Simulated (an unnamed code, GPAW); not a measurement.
## TiS (model structure): what the settings do to the optical spectrum

Aim: to see which settings the spectrum of TiS (model structure) depends on. The structure is a model built here, which may or may not match a known phase. The cell is first relaxed with the unnamed code.

Calculated with GPAW 26.7.0; DFT, PBE, plane-wave PAW (GPAW data sets), scalar-relativistic, RPA, optical limit.

This is a report of a sequence of runs, with most program output left out.

**1. Starting point**

The cell holds 4 atoms: 2 Ti and 2 S. Its edges and angles: a = 4.670 Å, b = 4.296 Å, c = 30.104 Å, α = 90.0°, β = 90.0°, γ = 90.0°. All Sn replaced by Ti in a single layer of SnS. Vacuum lies along c. The height across the vacuum is the one that the program set for its solve, not the one typed.

**2. Relaxation**

The structure was built or cut out here, so it is relaxed before any spectrum is computed.

This step: DFT, PBE, plane-wave PAW, default files, scalar-relativistic, relaxation (unnamed code).

input.yaml

```yaml
crystal:
  lattice:
    - [4.66970738, 0.0, 0.0]
    - [0.0, 4.2958291, 0.0]
    - [0.0, 0.0, 18.92544]
  atoms:
    - { symbol: Ti, position: [0.0, 0.0, 0.58327526] }
    - { symbol: Ti, position: [0.5, 0.5, 0.41672474] }
    - { symbol: S, position: [0.0991, 0.0, 0.43572629] }
    - { symbol: S, position: [0.5991, 0.5, 0.56427371] }
  periodic: [true, true, false]
kpoints:
  mp_grid: { grid: [5, 5, 1] }
scf:
  occupations: { method: fermi_dirac, width: 0.05 }
hamiltonian:
  xc: pbe
output:
  forces: true
  stress: true
relax:
  f_tol: 0.02
  max_steps: 50
  cell: {}
```

Launch:

```
> dft run input.yaml --threads 1 --pin off --max-ram 4096MiB --backend cpu --events-out ev --progress --plain --runs-dir out
```

Run time: 2.6 min. Hardware: 1 thread of Intel Xeon Platinum 8488C (Sapphire Rapids), shared host; peak memory 0.73 GiB.

With the open boundary the program solves in a cell lengthened to 30.1 Å along the normal; volumes below are of that cell.

Relaxation path:

| step | energy less that of the first step (eV) | largest force component (eV/Å) | volume (Å³) |
| --- | --- | --- | --- |
| 1 | 0.0000 | 2.5802 | 603.90 |
| 2 | -1.5024 | 2.3797 | 586.01 |
| 3 | -2.8578 | 1.7560 | 568.75 |
| 4 | -3.9323 | 1.0477 | 547.88 |
| 5 | -4.6885 | 0.7578 | 525.92 |
| 6 | -5.1553 | 0.2995 | 503.56 |
| 7 | -5.4530 | 0.1572 | 471.36 |
| 8 | -5.5678 | 0.2740 | 437.63 |
| 9 | -5.7347 | 0.4952 | 412.13 |
| 10 | -6.4326 | 1.3795 | 383.78 |
| 11 | -7.4908 | 1.0188 | 357.51 |
| 12 | -8.0732 | 0.5800 | 339.56 |
| 13 | -8.2128 | 0.1571 | 331.72 |
| 14 | -8.2185 | 0.0596 | 330.59 |
| 15 | -8.2188 | 0.0815 | 328.61 |
| 16 | -8.2195 | 0.0243 | 329.80 |
| 17 | -8.2195 | 0.0009 | 329.52 |
| 18* | -8.2162 | 0.0012 | 329.52 |

Relaxation steps marked * repeat the geometry before them on a plane-wave basis chosen anew for their cell, so energy and pressure can jump there.

The run keeps the 4 symmetry operations that it works with, so distortions that break them were not tested.

| cell as run | before | after | change |
| --- | --- | --- | --- |
| a (Å) | 4.670 | 3.308 | -29.1 % |
| b (Å) | 4.296 | 3.308 | -23.0 % |

The atoms that moved most (Å, along periodic axes as changes of fractional coordinates times the final cell, across vacuum about the mean position):

| atom | dx | dy | dz | length |
| --- | --- | --- | --- | --- |
| Ti1 | 0.164 | 0.000 | -0.732 | 0.750 |
| Ti2 | 0.164 | 0.000 | 0.732 | 0.750 |
| S4 | -0.164 | 0.000 | 0.437 | 0.467 |
| S3 | -0.164 | 0.000 | -0.437 | 0.467 |

Final coordinates:

```xyz
4
Lattice="3.3085 0.0000 0.0000 0.0000 3.3084 0.0000 0.0000 0.0000 30.1041" Properties=species:S:1:pos:R:3
Ti    0.1639    0.0000   10.3072
Ti    1.8182    1.6542    8.6183
S     0.1639    0.0000    7.8091
S     1.8182    1.6542   11.1163
```

The relaxation ends with a largest force component of 0.0012 eV/Å.

**3. Ground state**

First the ground state: is it a metal or has it a gap?

This step: DFT, PBE, plane-wave PAW (GPAW data sets), scalar-relativistic, ground state (GPAW 26.7.0).

The cell differs from the one that the last finished run ended in (c 30.104 → 18.925 Å).

gs.py

```python
from ase import Atoms
from ase.dft.bandgap import bandgap
from gpaw import GPAW, PW, FermiDirac

atoms = Atoms(['Ti', 'Ti', 'S', 'S'],
              cell=[[3.308465742122, 0.000000000000, 0.000000000000],
                    [0.000000000000, 3.308465742122, 0.000000000000],
                    [0.000000000000, 0.000000000000, 18.925440000000]],
              scaled_positions=[[0.049548481100, 0.000000000000, 0.544620009600],
                                [0.549548481100, 0.500000000000, 0.455379990400],
                                [0.049548481100, 0.000000000000, 0.412625172300],
                                [0.549548481100, 0.500000000000, 0.587374827700]],
              pbc=[True, True, False])
atoms.calc = GPAW(mode=PW(450), xc='PBE', kpts={'size': (7, 7, 1), 'gamma': True},
                  occupations=FermiDirac(0.05), maxiter=150, txt='gs.txt')
print('energy (eV)', atoms.get_potential_energy())
print('Fermi level (eV)', atoms.calc.get_fermi_level())
print('valence electrons', atoms.calc.get_number_of_electrons())
print('gap (eV)', bandgap(atoms.calc, output=None)[0])
print('direct gap (eV)', bandgap(atoms.calc, direct=True, output=None)[0])
atoms.calc.write('gs.gpw')
```

Launch:

```
> OMP_NUM_THREADS=1 python gs.py
```

Read-outs, printed or worked out from the files:

| Quantity | Value |
| --- | --- |
| energy | -26.70 eV |
| Fermi energy | 0.2760 eV |
| electrons | 36 |

There are states at the Fermi level within the smearing, so the occupations stay smeared and the carriers get a Drude term.

**4. Bands for the response**

At the fixed density, many empty bands are solved on the mesh of the response, since the spectrum sums over them.

This step: DFT, PBE, plane-wave PAW (GPAW data sets), scalar-relativistic, bands at fixed density (GPAW 26.7.0).

nscf.py

```python
from ase.dft.bandgap import bandgap
from gpaw import GPAW, FermiDirac

calc = GPAW('gs.gpw').fixed_density(kpts={'size': (20, 20, 1), 'gamma': True}, nbands=64, convergence={'bands': 58},
                                    occupations=FermiDirac(0.05), txt='nscf.txt')
print('gap (eV)', bandgap(calc, output=None)[0])
print('direct gap (eV)', bandgap(calc, direct=True, output=None)[0])
print('top band over the Fermi level (eV)', min(calc.get_eigenvalues(kpt=k)[57] for k in range(len(calc.get_ibz_k_points()))) - calc.get_fermi_level())
calc.write('full.gpw', mode='all')
```

Launch:

```
> OMP_NUM_THREADS=1 python nscf.py
```

**5. Dielectric function, RPA**

Transitions between filled and empty bands, summed over the zone, give the optical response, so mesh, band count and broadening shape it.

The induced potential is part of this response.

This step: DFT, PBE, plane-wave PAW (GPAW data sets), scalar-relativistic, RPA, optical limit (GPAW 26.7.0).

df.py

```python
from gpaw.response.df import DielectricFunction

df = DielectricFunction('full.gpw', frequencies={'type': 'nonlinear', 'domega0': 0.03, 'omega2': 8},
                        ecut=50,
                        eta=0.15,
                        nbands=58,
                        truncation='2D',
                        rate=0.03,
                        txt='df.txt')
for direction in ['x', 'y', 'z']:
    df.get_polarizability(xc='RPA', direction=direction, filename=f'df_{direction}.csv')
```

Launch:

```
> OMP_NUM_THREADS=1 python df.py
```

This step gave:

* strongest absorbance peak: 5.620 eV
* peak absorbance: 14.44 %

Absorbance of the free sheet, E ∥ x or y against photon energy; read off at these points:

| photon energy (eV) | absorbance of the free sheet, E ∥ x or y (%) |
| --- | --- |
| 0.500 | 3.44 |
| 0.750 | 2.36 |
| 1.000 | 3.50 |
| 1.250 | 6.12 |
| 1.500 | 8.63 |
| 1.750 | 7.47 |
| 2.000 | 5.31 |
| 2.250 | 3.99 |
| 2.500 | 3.45 |
| 2.750 | 3.65 |
| 3.000 | 4.26 |
| 3.250 | 5.15 |
| 3.500 | 5.99 |
| 3.750 | 6.32 |
| 4.000 | 6.08 |
| 4.250 | 6.39 |
| 4.500 | 7.90 |
| 4.750 | 8.95 |
| 5.000 | 9.54 |
| 5.250 | 11.0 |
| 5.500 | 13.7 |
| 5.615 | 14.4 |
| 5.750 | 13.8 |
| 6.000 | 13.0 |
| 6.250 | 11.3 |
| 6.500 | 9.84 |
| 6.750 | 10.6 |
| 7.000 | 11.3 |
| 7.250 | 9.39 |
| 7.500 | 8.30 |
| 7.750 | 7.90 |
| 8.000 | 8.57 |
| 8.250 | 9.42 |
| 8.454 | 10.2 |
| 8.500 | 10.2 |
| 8.750 | 8.94 |
| 9.000 | 8.71 |
| 9.250 | 8.31 |
| 9.500 | 8.26 |
| 9.750 | 8.31 |
| 10.000 | 9.03 |
| 10.250 | 9.07 |
| 10.500 | 9.02 |
| 10.750 | 9.60 |
| 10.808 | 9.65 |
| 11.000 | 9.11 |
| 11.250 | 8.49 |
| 11.500 | 8.46 |
| 11.750 | 7.45 |
| 12.000 | 7.39 |
| 12.250 | 7.22 |
| 12.500 | 7.26 |
| 12.750 | 7.06 |
| 13.000 | 6.84 |
| 13.250 | 6.03 |
| 13.500 | 6.23 |
| 13.750 | 6.27 |
| 14.000 | 5.95 |
| 14.250 | 5.51 |
| 14.500 | 5.45 |
| 14.750 | 5.38 |
| 15.000 | 5.05 |

The most distinct maxima of the absorbance of the free sheet, E ∥ x or y lie at 1.49, 5.61, 6.99 and 8.45 eV, the highest at 5.61 eV.

**6. Fewer bands**

Transitions reach only as high as the empty bands summed, and the bands left out also lower the static response.

df.py, as its differences from that of step 5:

```diff
@@ -5,3 +5,3 @@
                         eta=0.15,
-                        nbands=58,
+                        nbands=31,
                         truncation='2D',
@@ -9,3 +9,3 @@
                         txt='df.txt')
-for direction in ['x', 'y', 'z']:
+for direction in ['x']:
     df.get_polarizability(xc='RPA', direction=direction, filename=f'df_{direction}.csv')
```

Launch:

```
> OMP_NUM_THREADS=1 python df.py
```

The runs together. Table of absorbance of the free sheet by photon energy; read off at these points:

| photon energy (eV) | base run (%) | fewer bands (%) |
| --- | --- | --- |
| 0.50 | 3.44 | 3.44 |
| 1.00 | 3.50 | 3.50 |
| 1.50 | 8.63 | 8.66 |
| 2.00 | 5.31 | 5.34 |
| 2.50 | 3.45 | 3.47 |
| 3.00 | 4.26 | 4.27 |
| 3.50 | 5.99 | 6.03 |
| 4.00 | 6.08 | 6.13 |
| 4.50 | 7.90 | 7.96 |
| 5.00 | 9.54 | 9.71 |
| 5.50 | 13.7 | 14.0 |
| 5.61 | 14.4 | 14.8 |
| 6.00 | 13.0 | - |
| 6.50 | 9.84 | - |
| 7.00 | 11.3 | - |
| 7.50 | 8.30 | - |
| 8.00 | 8.57 | - |
| 8.50 | 10.2 | - |
| 9.00 | 8.71 | - |
| 9.50 | 8.26 | - |
| 10.00 | 9.03 | - |
| 10.50 | 9.02 | - |
| 10.81 | 9.64 | - |
| 11.00 | 9.11 | - |
| 11.50 | 8.46 | - |
| 12.00 | 7.39 | - |
| 12.50 | 7.26 | - |
| 13.00 | 6.84 | - |
| 13.50 | 6.23 | - |
| 14.00 | 5.95 | - |
| 14.50 | 5.45 | - |
| 15.00 | 5.05 | - |

The most distinct maxima of the absorbance of the free sheet (base run) lie at 1.49, 5.61, 6.99 and 8.45 eV, the highest at 5.61 eV.

**7. Local-field cutoff, 100 eV**

Local fields come from the short-wavelength part of the response; the cutoff sets how many plane waves describe it.

df.py

```python
from gpaw.response.df import DielectricFunction

df = DielectricFunction('full.gpw', frequencies={'type': 'nonlinear', 'domega0': 0.03, 'omega2': 8},
                        ecut=100,
                        eta=0.15,
                        nbands=58,
                        truncation='2D',
                        rate=0.03,
                        txt='df.txt')
for direction in ['z']:
    df.get_polarizability(xc='RPA', direction=direction, filename=f'df_{direction}.csv')
```

Launch:

```
> OMP_NUM_THREADS=1 python df.py
```

The Im polarisability per area has structure finer than the step of the table below, so its rows give means over 0.5 eV, whole bins alone (the curve runs from 0.305 to 15.1 eV). Peaks (eV: height): base run 10.31: 0.198, 12.18: 0.212, 13.43: 0.202; local-field cutoff, 100 eV 10.31: 0.196, 12.18: 0.213, 13.43: 0.204.

The runs together. Table of Im polarisability per area by photon energy; means over each step:

| photon energy (eV) | base run (Å) | local-field cutoff, 100 eV (Å) |
| --- | --- | --- |
| 1.0 | 0.00280 | 0.00307 |
| 1.5 | 0.00354 | 0.00382 |
| 2.0 | 0.00625 | 0.00674 |
| 2.5 | 0.00788 | 0.00882 |
| 3.0 | 0.00682 | 0.00762 |
| 3.5 | 0.00693 | 0.00744 |
| 4.0 | 0.00652 | 0.00681 |
| 4.5 | 0.00744 | 0.00768 |
| 5.0 | 0.0130 | 0.0132 |
| 5.5 | 0.0195 | 0.0197 |
| 6.0 | 0.0215 | 0.0219 |
| 6.5 | 0.0257 | 0.0259 |
| 7.0 | 0.0409 | 0.0410 |
| 7.5 | 0.0487 | 0.0487 |
| 8.0 | 0.0636 | 0.0629 |
| 8.5 | 0.0903 | 0.0900 |
| 9.0 | 0.107 | 0.106 |
| 9.5 | 0.147 | 0.143 |
| 10.0 | 0.167 | 0.165 |
| 10.5 | 0.175 | 0.175 |
| 11.0 | 0.154 | 0.152 |
| 11.5 | 0.167 | 0.166 |
| 12.0 | 0.197 | 0.197 |
| 12.5 | 0.199 | 0.202 |
| 13.0 | 0.174 | 0.176 |
| 13.5 | 0.193 | 0.195 |
| 14.0 | 0.175 | 0.177 |
| 14.5 | 0.170 | 0.172 |

**8. One more variant**

In this try the input is made faulty on purpose, to show what that does.

df.py

```python
from gpaw.response.df import DielectricFunction

df = DielectricFunction('full.gpw', frequencies={'type': 'nonlinear', 'domega0': 0.03, 'omega2': 8},
                        ecut=50,
                        eta=0.15,
                        nbands=58,
                        rate=0.03,
                        txt='df.txt')
for direction in ['z']:
    df.get_dielectric_function(xc='RPA', direction=direction, filename=f'df_{direction}.csv')
```

Launch:

```
> OMP_NUM_THREADS=1 python df.py
```

The run finished. A setting was moved off its sound value on purpose, so it serves as a test and not as the result.

The fault put into the input: no Coulomb truncation for a sheet.

The cure is to go back to the base run's input.

**9. Broadening, 0.3 eV**

Only the lines' width or shape changes, not the transitions.

df.py

```python
from gpaw.response.df import DielectricFunction

df = DielectricFunction('full.gpw', frequencies={'type': 'nonlinear', 'domega0': 0.03, 'omega2': 8},
                        ecut=50,
                        eta=0.3,
                        nbands=58,
                        truncation='2D',
                        rate=0.03,
                        txt='df.txt')
for direction in ['x']:
    df.get_polarizability(xc='RPA', direction=direction, filename=f'df_{direction}.csv')
```

Launch:

```
> OMP_NUM_THREADS=1 python df.py
```

Read-outs, printed or worked out from the files:

* strongest absorbance peak: 5.685 eV
* peak absorbance: 12.72 %

The absorbance of the free sheet has structure finer than the step of the table below, so its rows give means over 0.5 eV, whole bins alone (the curve runs from 0.305 to 15.1 eV). Peaks (eV: height): base run 1.49: 8.67, 5.61: 14.4, 6.99: 11.4, 8.45: 10.2; broadening, 0.3 eV 1.59: 6.83, 5.66: 12.7.

The runs together. Table of absorbance of the free sheet by photon energy; means over each step:

| photon energy (eV) | base run (%) | broadening, 0.3 eV (%) |
| --- | --- | --- |
| 1.0 | 3.71 | 3.61 |
| 1.5 | 7.90 | 6.42 |
| 2.0 | 5.52 | 5.46 |
| 2.5 | 3.58 | 4.09 |
| 3.0 | 4.30 | 4.51 |
| 3.5 | 5.87 | 5.68 |
| 4.0 | 6.14 | 6.30 |
| 4.5 | 7.79 | 7.70 |
| 5.0 | 9.73 | 9.59 |
| 5.5 | 13.2 | 12.0 |
| 6.0 | 12.7 | 12.0 |
| 6.5 | 10.2 | 10.5 |
| 7.0 | 10.8 | 10.2 |
| 7.5 | 8.40 | 8.82 |
| 8.0 | 8.56 | 8.76 |
| 8.5 | 9.77 | 9.36 |
| 9.0 | 8.63 | 8.73 |
| 9.5 | 8.27 | 8.43 |
| 10.0 | 8.88 | 8.76 |
| 10.5 | 9.15 | 9.01 |
| 11.0 | 9.11 | 8.88 |
| 11.5 | 8.22 | 8.17 |
| 12.0 | 7.37 | 7.49 |
| 12.5 | 7.22 | 7.20 |
| 13.0 | 6.69 | 6.73 |
| 13.5 | 6.19 | 6.28 |
| 14.0 | 5.92 | 5.96 |
| 14.5 | 5.46 | 5.55 |

The strongest peak goes from 5.62 to 5.68 eV.

**10. Outcome**

```json
{
 "strongest absorbance peak": "5.62 eV",
 "peak absorbance": "14.4 %"
}
```

In the base run the highest peak of the absorbance, the carriers’ rise at the lowest energies apart, is 14.4 % of normally incident light, at 5.62 eV (E ∥ x, up to 15 eV). The carriers' damping of 0.03 eV is typed, not computed; it shapes the response at the lowest energies. The run has no spin polarisation; magnetic order or correlation, untested here, could change the spectrum. The sum runs over mesh points, so small or evenly spaced maxima can still be ripples of the mesh. The curves end at 15 eV, about where the summed bands run out. GPAW gives the polarisability directly, with the Coulomb interaction cut off across the sheet. In this version of GPAW the matrix elements of the optical limit are incomplete, which can lower ε − 1 by up to a tenth where first-row anions or d states rule, and shift it by more in d metals. GPAW's carrier term has the form −ωp²/(ω + i·rate)², which damps like twice the rate and fails at low energy, so the curves leave the lowest energies out.

[Machine, clock and banner lines and Python warnings are left out of the logs.]

[Logs are printed without paths, hosts, clocks, repeated set-up lines and the standing remarks that a program may print on its own settings, such as how far it seeks lower states.]

[Hosts, paths, dates, database ids (printed as entryN), source tags and the programs' standing remarks are cut or masked in the printed files.]
